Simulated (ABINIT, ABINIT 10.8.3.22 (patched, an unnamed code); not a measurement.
# Converging GW for MgO (Fm-3m) in ABINIT

Wanted: a converged G0W0 gap of MgO (Fm-3m), or an estimate of the limit.

Program: ABINIT 10.8.3.22 (patched build). Level of theory: PBE and many-body steps on it, plane waves. Results are calculated unless marked as measured.

Most raw output is cut from this account.

**1. The structure**

The structure is cubic, space group Fm-3m (No. 225). The conventional cell has a = 4.194 Å, b = 4.194 Å, c = 4.194 Å, α = 90.00°, β = 90.00°, γ = 90.00°. Mg has 6 O at 2.10 Å nearest. Nearest to O lie 6 Mg at 2.10 Å. Farther neighbours and most contacts between anions are not listed.

The cell and positions are those that the Materials Project relaxed with its own functionals (PBE, PBE+U or r2SCAN), kept fixed.

**2. Empty states on the mesh, 4×4×4 mesh, 69 bands**

This step: ABINIT 10.8.3.22 (patched build); DFT, PBE, plane waves, norm-conserving pseudopotentials.

The sums over transitions need many empty states on a uniform mesh; this step solves for them.

File run.abi:

```
acell 3*1.0 Angstrom
rprim 
  -0.000000000000 2.097001392700 2.097001392700
  2.097001392700 -0.000000000000 2.097001392700
  2.097001392700 2.097001392700 -0.000000000000
ntypat 2
znucl 12 8
natom 2
typat 1 2
xred 
  0.000000000000 0.000000000000 0.000000000000
  0.500000000000 0.500000000000 0.500000000000
pp_dirpath "pseudos"
pseudos "Mg.upf, O.upf"
ecut 38
ngkpt 4 4 4
nshiftk 1
shiftk 0 0 0
kptopt 1
chksymbreak 0
iscf -2
irdden 1
istwfk *1
nband 69
nbdbuf 6
tolwfr 1e-09
nstep 60
prtvol 0
indata_prefix "in"
outdata_prefix "out"
tmpdata_prefix "tmp"
```

Launch:

```sh
abinit run.abi > log
```

It took 13 s on 1 MPI rank of Arm Neoverse V1, shared host; peak memory 0.07 GiB.

This step gave:

```yaml
gap: 4.895 eV
k_of_the_valence_top: 0, 0, 0
k_of_the_conduction_bottom: 0, 0, 0
least_direct_gap: 4.895 eV
k_points_computed: 8
lowest_point_of_the_top_converged_band_above_the_valence_top: 106.6488 eV
```

On this mesh the gap is 4.895 eV.

The density comes from a self-consistent run that is not shown.

**3. Screening, 4×4×4 mesh, 16 bands, screening to 76.2 eV**

The RPA dielectric matrix is built and inverted for each q.

This step: RPA screening on PBE, plane waves, norm-conserving pseudopotentials.

run.abi: that of step 2 with these lines changed.

```diff
@@ -20,10 +20,11 @@
 chksymbreak 0
-iscf -2
-irdden 1
 istwfk *1
-nband 69
-nbdbuf 6
-tolwfr 1e-09
-nstep 60
-prtvol 0
+occopt 1
+irdwfk 1
+optdriver 3
+nband 16
+ecuteps 2.8
+inclvkb 2
+awtr 1
+symchi 1
 indata_prefix "in"
```

Launch:

```sh
abinit run.abi > log
```

It took 2.7 s on 1 MPI rank; peak memory 0.09 GiB.

Numbers from this step:

| Property | Result |
| --- | --- |
| ε∞ with local fields, on this mesh, along the program's q direction | 3.179 |
| the same without local fields | 3.301 |
| plasma frequency | 34.59 eV |
| plane waves in the screening matrix | 27 |

Local fields lower ε∞ by 4 %. On a Γ-centred mesh this coarse the value itself is usually too large, while a short band sum pulls it down.

**4. 16 bands, 76.2 eV**

The self-energy is evaluated for the states that the input lists, and the levels follow from it, in one-shot runs by the linearised quasiparticle equation.

This step: G0W0 on PBE, plane waves, norm-conserving pseudopotentials.

run.abi: that of step 3 with these lines changed.

```diff
@@ -23,8 +23,15 @@
 irdwfk 1
-optdriver 3
+optdriver 4
 nband 16
+gwcalctyp 0
+ecutsigx 38
+symsigma 1
+nkptgw 1
+kptgw 
+  0.0000000000 0.0000000000 0.0000000000
+bdgw 
+  6 12
 ecuteps 2.8
-inclvkb 2
-awtr 1
-symchi 1
+irdscr 1
+ppmodel 1
 indata_prefix "in"
```

Launch:

```sh
abinit run.abi > log
```

Wall time 1.9 s (1 MPI rank); peak memory 0.11 GiB.

This step gave:

```
G0W0 gap on the points computed              : 7.071 eV
starting gap on the mesh                     : 4.895 eV
k of the valence top                         : 0, 0, 0
k of the conduction bottom                   : 0, 0, 0
Z at the valence top                         : 0.811
Z at the conduction bottom                   : 0.859
least direct G0W0 gap on the computed points : 7.071 eV
```

The gap on the mesh goes from 4.89 eV to 7.07 eV, a correction of +2.18 eV.

**5. Screening, 4×4×4 mesh, 30 bands, screening to 141.5 eV**

This step: RPA screening on PBE, plane waves, norm-conserving pseudopotentials.

run.abi: that of step 4 with these lines changed.

```diff
@@ -23,15 +23,8 @@
 irdwfk 1
-optdriver 4
-nband 16
-gwcalctyp 0
-ecutsigx 38
-symsigma 1
-nkptgw 1
-kptgw 
-  0.0000000000 0.0000000000 0.0000000000
-bdgw 
-  6 12
-ecuteps 2.8
-irdscr 1
-ppmodel 1
+optdriver 3
+nband 30
+ecuteps 5.2
+inclvkb 2
+awtr 1
+symchi 1
 indata_prefix "in"
```

Launch:

```sh
abinit run.abi > log
```

The job ended after 7 s (1 MPI rank; peak memory 0.12 GiB).

Numbers from this step:

```yaml
eps_infinity_with_local_fields_on_this_mesh_along_the_program_s_q_direction: 3.184
the_same_without_local_fields: 3.388
plasma_frequency: 34.59 eV
plane_waves_in_the_screening_matrix: 65
```

**6. 30 bands, 141.5 eV**

This step: G0W0 on PBE, plane waves, norm-conserving pseudopotentials.

run.abi: that of step 5 with these lines changed.

```diff
@@ -23,8 +23,15 @@
 irdwfk 1
-optdriver 3
+optdriver 4
 nband 30
+gwcalctyp 0
+ecutsigx 38
+symsigma 1
+nkptgw 1
+kptgw 
+  0.0000000000 0.0000000000 0.0000000000
+bdgw 
+  6 12
 ecuteps 5.2
-inclvkb 2
-awtr 1
-symchi 1
+irdscr 1
+ppmodel 1
 indata_prefix "in"
```

Launch:

```sh
abinit run.abi > log
```

It took 2.4 s on 1 MPI rank; peak memory 0.12 GiB.

Numbers from this step:

```yaml
g0w0_gap_on_the_points_computed: 7.003 eV
starting_gap_on_the_mesh: 4.895 eV
k_of_the_valence_top: 0, 0, 0
k_of_the_conduction_bottom: 0, 0, 0
z_at_the_valence_top: 0.81
z_at_the_conduction_bottom: 0.856
least_direct_g0w0_gap_on_the_computed_points: 7.003 eV
```

Against G0W0 in ABINIT (4×4×4 mesh, 16 bands, screening to 76.2 eV, Godby-Needs plasmon pole), the gap moves by −0.068 eV.

**7. Screening, 4×4×4 mesh, 63 bands, screening to 217.7 eV**

This step: RPA screening on PBE, plane waves, norm-conserving pseudopotentials.

run.abi: that of step 6 with these lines changed.

```diff
@@ -23,15 +23,8 @@
 irdwfk 1
-optdriver 4
-nband 30
-gwcalctyp 0
-ecutsigx 38
-symsigma 1
-nkptgw 1
-kptgw 
-  0.0000000000 0.0000000000 0.0000000000
-bdgw 
-  6 12
-ecuteps 5.2
-irdscr 1
-ppmodel 1
+optdriver 3
+nband 63
+ecuteps 8
+inclvkb 2
+awtr 1
+symchi 1
 indata_prefix "in"
```

Launch:

```sh
abinit run.abi > log
```

Wall time 18 s (1 MPI rank); peak memory 0.18 GiB.

Numbers from this step:

- ε∞ with local fields, on this mesh, along the program's q direction: 3.188
- the same without local fields: 3.413
- plasma frequency: 34.59 eV
- plane waves in the screening matrix: 137

**8. 63 bands, 217.7 eV**

This step: G0W0 on PBE, plane waves, norm-conserving pseudopotentials.

run.abi: that of step 7 with these lines changed.

```diff
@@ -23,8 +23,15 @@
 irdwfk 1
-optdriver 3
+optdriver 4
 nband 63
+gwcalctyp 0
+ecutsigx 38
+symsigma 1
+nkptgw 1
+kptgw 
+  0.0000000000 0.0000000000 0.0000000000
+bdgw 
+  6 12
 ecuteps 8
-inclvkb 2
-awtr 1
-symchi 1
+irdscr 1
+ppmodel 1
 indata_prefix "in"
```

Launch:

```sh
abinit run.abi > log
```

It took 5.3 s on 1 MPI rank; peak memory 0.19 GiB.

Numbers from this step:

```
G0W0 gap on the points computed              : 7.135 eV
starting gap on the mesh                     : 4.895 eV
k of the valence top                         : 0, 0, 0
k of the conduction bottom                   : 0, 0, 0
least direct G0W0 gap on the computed points : 7.135 eV
```

Against G0W0 in ABINIT (4×4×4 mesh, 30 bands, screening to 141.5 eV, Godby-Needs plasmon pole), the gap moves by +0.132 eV.

**9. The runs together**

Times are wall times on 1 MPI rank of Arm Neoverse V1, shared host, good to a factor of about two. A run's time includes the screening step that it read.

```
               run   mesh  bands  screening cutoff (eV)  DFT gap (eV)  gap on the mesh (eV)  direct (eV)  ε∞ used   time
 16 bands, 76.2 eV  4×4×4     16                   76.2         4.895                 7.071        7.071     3.18  4.6 s
30 bands, 141.5 eV  4×4×4     30                  141.5         4.895                 7.003        7.003     3.18  9.4 s
63 bands, 217.7 eV  4×4×4     63                  217.7         4.895                 7.135        7.135     3.19   24 s
```

**10. What came out**

| Item | Value |
| --- | --- |
| 16 bands, 76.2 eV | 7.071 eV |
| 30 bands, 141.5 eV | 7.003 eV |
| 63 bands, 217.7 eV | 7.135 eV |
| known limits | not at the basis limit; coarse k mesh |

From the first rung to the last the gap moves by +0.06 eV for 5.2 times the time. The gap turns back along the series, so no limit is drawn from it. In the G0W0 runs levels were corrected at 1 k point alone, so a gap called «on the mesh» is the least over those, and an edge elsewhere would be missed. The 4×4×4 mesh is coarse for this cell, which bears on the long-range parts of exchange and screening.

[Paths, hosts, dates, memory and timing lines, banners, echoed tables and standing remarks are left out of the program output.]

[Logs are printed without paths, hosts, clocks, repeated set-up lines and the standing remarks that a program may print on its own settings, such as how far it seeks lower states.]

[Runs of the session that timed out or met a known fault of the program may be left out.]

[Hosts, paths, dates, database ids (printed as entryN), source tags and the programs' standing remarks are cut or masked in the printed files.]

[G0W0 gaps are taken among the corrected bands and points alone; a level outside them can change the order at an edge.]

[Where the unnamed code stands beside ABINIT at settings called matched, ABINIT's density can come from a denser mesh and the files from another edition; pairs whose starting gaps differed by over 0.03 eV were left out, so agreement reads better than it is.]
